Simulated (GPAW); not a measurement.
# Cost against accuracy in the optics of MnAs

How far do the settings move the optical read-outs of MnAs? The cell comes from an older database entry, whose edges can differ from later determinations, mostly by under a per cent.

Calculated with GPAW 26.7.0; DFT, LDA, plane-wave PAW (GPAW data sets), scalar-relativistic, RPA, optical limit.

Report form: the programs' logs are mostly left out.

The database entry behind the starting cell differs from later determinations by our own check (0.1 to 0.3 % short, probably kX units), so it need not match the best structure at ambient conditions.

## 1. The starting structure

The structure is hexagonal, space group P6_3/mmc (No. 194). Conventional cell: a = 3.710 Å, b = 3.710 Å, c = 5.691 Å, α = 90.00°, β = 90.00°, γ = 120.00°. Nearest to As lie 6 Mn at 2.57 Å. Nearest to Mn lie 6 As at 2.57 Å and 2 Mn at 2.85 Å. Farther neighbours are not listed.

As a file:

```cif
data_structure
_symmetry_space_group_name_H-M 'P 1'
_symmetry_Int_Tables_number 1
_cell_length_a 3.7100
_cell_length_b 3.7100
_cell_length_c 5.6910
_cell_angle_alpha 90.000
_cell_angle_beta 90.000
_cell_angle_gamma 120.000
_cell_volume 67.84
loop_
_atom_site_label
_atom_site_type_symbol
_atom_site_fract_x
_atom_site_fract_y
_atom_site_fract_z
_atom_site_occupancy
As1 As 0.66667 0.33333 0.75000 1
As2 As 0.33333 0.66667 0.25000 1
Mn3 Mn 0.00000 0.00000 0.50000 1
Mn4 Mn 0.00000 0.00000 0.00000 1
```

## 2. Ground state

The self-consistent density comes first; it also tells whether there is a gap, which decides the occupations and the need for a Drude term.

This step: DFT, LDA, plane-wave PAW (GPAW data sets), scalar-relativistic, ground state (GPAW 26.7.0).

gs.py reads:

```python
from ase import Atoms
from ase.dft.bandgap import bandgap
from gpaw import GPAW, PW, FermiDirac

atoms = Atoms(['As', 'As', 'Mn', 'Mn'],
              cell=[[3.709999999977, 0.000000000000, 0.000000000000],
                    [-1.854999999988, 3.212954248020, 0.000000000000],
                    [0.000000000000, 0.000000000000, 5.691000000000]],
              scaled_positions=[[0.666666666667, 0.333333333333, 0.750000000000],
                                [0.333333333333, 0.666666666667, 0.250000000000],
                                [0.000000000000, 0.000000000000, 0.500000000000],
                                [0.000000000000, 0.000000000000, 0.000000000000]],
              pbc=[True, True, True])
atoms.set_initial_magnetic_moments([0.0, 0.0, 4.0, 4.0])
atoms.calc = GPAW(mode=PW(500), xc='LDA', kpts={'size': (9, 9, 4), 'gamma': True},
                  occupations=FermiDirac(0.05), maxiter=150, txt='gs.txt')
print('energy (eV)', atoms.get_potential_energy())
print('Fermi level (eV)', atoms.calc.get_fermi_level())
print('valence electrons', atoms.calc.get_number_of_electrons())
print('gap (eV)', bandgap(atoms.calc, output=None)[0])
print('direct gap (eV)', bandgap(atoms.calc, direct=True, output=None)[0])
print('moments', atoms.get_magnetic_moments().round(3).tolist())
atoms.calc.write('gs.gpw')
```

Started as:

```console
$ OMP_NUM_THREADS=1 python gs.py
```

Wall time 87 s (1 thread of Arm Neoverse V2, shared host); peak memory 0.24 GiB.

This step gave:

| Quantity | Value |
| --- | --- |
| energy | -32.54 eV |
| Fermi energy | 7.424 eV |
| electrons | 40 |
| site moments | -0.088, -0.088, 2.889, 2.889 μB |

There are states at the Fermi level within the smearing, so the occupations stay smeared and the carriers get a Drude term.

## 3. Bands for the response

The response needs many more empty bands than the density does.

This step: DFT, LDA, plane-wave PAW (GPAW data sets), scalar-relativistic, bands at fixed density (GPAW 26.7.0).

nscf.py reads:

```python
from ase.dft.bandgap import bandgap
from gpaw import GPAW, FermiDirac

calc = GPAW('gs.gpw').fixed_density(kpts={'size': (12, 12, 12), 'gamma': True}, nbands=60, convergence={'bands': 54},
                                    occupations=FermiDirac(0.05), txt='nscf.txt')
print('gap (eV)', bandgap(calc, output=None)[0])
print('direct gap (eV)', bandgap(calc, direct=True, output=None)[0])
print('top band over the Fermi level (eV)', min(calc.get_eigenvalues(kpt=k)[53] for k in range(len(calc.get_ibz_k_points()))) - calc.get_fermi_level())
calc.write('full.gpw', mode='all')
```

Started as:

```console
$ OMP_NUM_THREADS=1 python nscf.py
```

The job ended after 15 min (1 thread; peak memory 0.9 GiB).

## 4. Dielectric function, RPA

Transitions between filled and empty bands, summed over the zone, give the optical response, so mesh, band count and broadening shape it.

The induced potential is part of this response.

This step: DFT, LDA, plane-wave PAW (GPAW data sets), scalar-relativistic, RPA, optical limit (GPAW 26.7.0).

df.py reads:

```python
from gpaw.response.df import DielectricFunction

df = DielectricFunction('full.gpw', frequencies={'type': 'nonlinear', 'domega0': 0.03, 'omega2': 8},
                        ecut=30,
                        eta=0.1,
                        nbands=54,
                        rate=0.05,
                        txt='df.txt')
for direction in ['x', 'z']:
    df.get_dielectric_function(xc='RPA', direction=direction, filename=f'df_{direction}.csv')
```

Started as:

```console
$ OMP_NUM_THREADS=1 python df.py
```

Wall time 2.8 min (1 thread); peak memory 0.32 GiB.

Sum at mesh points, not converged in k. The Im ε by photon energy; read off at these points:

```csv
photon energy (eV),E ∥ x,E ∥ z
0.5,50.3,46.2
1.0,32.1,26.1
1.5,17.6,17.8
2.0,14.7,14.0
2.5,12.9,11.7
3.0,13.3,11.3
3.5,14.1,13.4
4.0,12.5,12.3
4.5,10.0,10.2
5.0,8.47,10.3
5.5,6.49,8.35
6.0,5.05,3.97
6.5,3.77,3.47
7.0,3.16,4.00
7.5,3.78,4.02
8.0,4.69,3.99
8.5,3.91,3.22
9.0,3.77,2.63
9.5,2.51,2.51
10.0,2.26,2.31
10.5,2.58,2.21
11.0,1.99,1.89
11.5,1.69,1.60
12.0,1.42,1.41
12.5,1.34,1.37
13.0,1.09,1.24
13.5,0.998,1.07
14.0,0.920,1.04
14.5,0.930,0.922
```

The Im ε (E ∥ x) has a distinct peak at 3.51 eV. 

## 5. Fewer bands

Transitions reach only as high as the empty bands summed, and the bands left out also lower the static response.

df.py, as its differences from that of step 4:

```diff
@@ -5,6 +5,6 @@
                         eta=0.1,
-                        nbands=54,
+                        nbands=31,
                         rate=0.05,
                         txt='df.txt')
-for direction in ['x', 'z']:
+for direction in ['x']:
     df.get_dielectric_function(xc='RPA', direction=direction, filename=f'df_{direction}.csv')
```

Started as:

```console
$ OMP_NUM_THREADS=1 python df.py
```

Run time: 96 s. Hardware: 1 thread; peak memory 0.31 GiB.

The runs together. Table of Im ε by photon energy; read off at these points:

```csv
photon energy (eV),base run,fewer bands
0.5,50.3,50.3
1.0,32.1,32.1
1.5,17.6,17.6
2.0,14.7,14.7
2.5,12.9,12.9
3.0,13.3,13.2
3.5,14.1,14.0
4.0,12.5,12.5
4.5,10.0,10.0
5.0,8.47,8.47
5.5,6.49,6.48
6.0,5.05,5.04
6.5,3.77,3.78
7.0,3.16,3.17
7.5,3.78,3.78
8.0,4.69,4.71
8.5,3.91,3.91
9.0,3.77,3.76
9.5,2.51,2.43
10.0,2.26,2.15
10.5,2.58,2.42
11.0,1.99,1.74
11.5,1.69,-
12.0,1.42,-
12.5,1.34,-
13.0,1.09,-
13.5,0.998,-
14.0,0.920,-
14.5,0.930,-
```

The Im ε (base run) has a distinct peak at 3.51 eV. 

## 6. Local-field cutoff, 100 eV

The size of the dielectric matrix is changed.

df.py reads:

```python
from gpaw.response.df import DielectricFunction

df = DielectricFunction('full.gpw', frequencies={'type': 'nonlinear', 'domega0': 0.03, 'omega2': 8},
                        ecut=100,
                        eta=0.1,
                        nbands=54,
                        rate=0.05,
                        txt='df.txt')
for direction in ['z']:
    df.get_dielectric_function(xc='RPA', direction=direction, filename=f'df_{direction}.csv')
```

Started as:

```console
$ OMP_NUM_THREADS=1 python df.py
```

Wall time 3.1 min (1 thread); peak memory 0.75 GiB.

The runs together. Im ε against photon energy; read off at these points:

```csv
photon energy (eV),base run,"local-field cutoff, 100 eV"
0.5,46.2,46.2
1.0,26.1,26.0
1.5,17.8,17.7
2.0,14.0,14.0
2.5,11.7,11.7
3.0,11.3,11.1
3.5,13.4,12.9
4.0,12.3,11.9
4.5,10.2,10.1
5.0,10.3,10.1
5.5,8.35,8.60
6.0,3.97,4.06
6.5,3.47,3.50
7.0,4.00,4.00
7.5,4.02,4.03
8.0,3.99,4.02
8.5,3.22,3.32
9.0,2.63,2.69
9.5,2.51,2.57
10.0,2.31,2.35
10.5,2.21,2.25
11.0,1.89,1.92
11.5,1.60,1.61
12.0,1.41,1.44
12.5,1.37,1.39
13.0,1.24,1.24
13.5,1.07,1.05
14.0,1.04,1.01
14.5,0.922,0.883
```

The Im ε (base run) has a distinct peak at 3.47 eV. 

## 7. Results

The carriers' damping of 0.05 eV is typed, not computed; it shapes the response at the lowest energies. The magnetic state comes from one start and need not be the lowest. In this version of GPAW the matrix elements of the optical limit are incomplete, which can lower ε − 1 by up to a tenth where first-row anions or d states rule, and shift it by more in d metals. GPAW's carrier term has the form −ωp²/(ω + i·rate)², which damps like twice the rate and fails at low energy, so the curves leave the lowest energies out. In the base run the sum runs over mesh points 0.16 Å⁻¹ apart with no interpolation, so peaks are partly noise of the mesh, and the Drude plasma energy, a sum over the Fermi surface, isn't converged.

[Machine, clock and banner lines and Python warnings are left out of the logs.]

[Logs are printed without paths, hosts, clocks, repeated set-up lines and the standing remarks that a program may print on its own settings, such as how far it seeks lower states.]

[Hosts, paths, dates, database ids (printed as entryN), source tags and the programs' standing remarks are cut or masked in the printed files.]
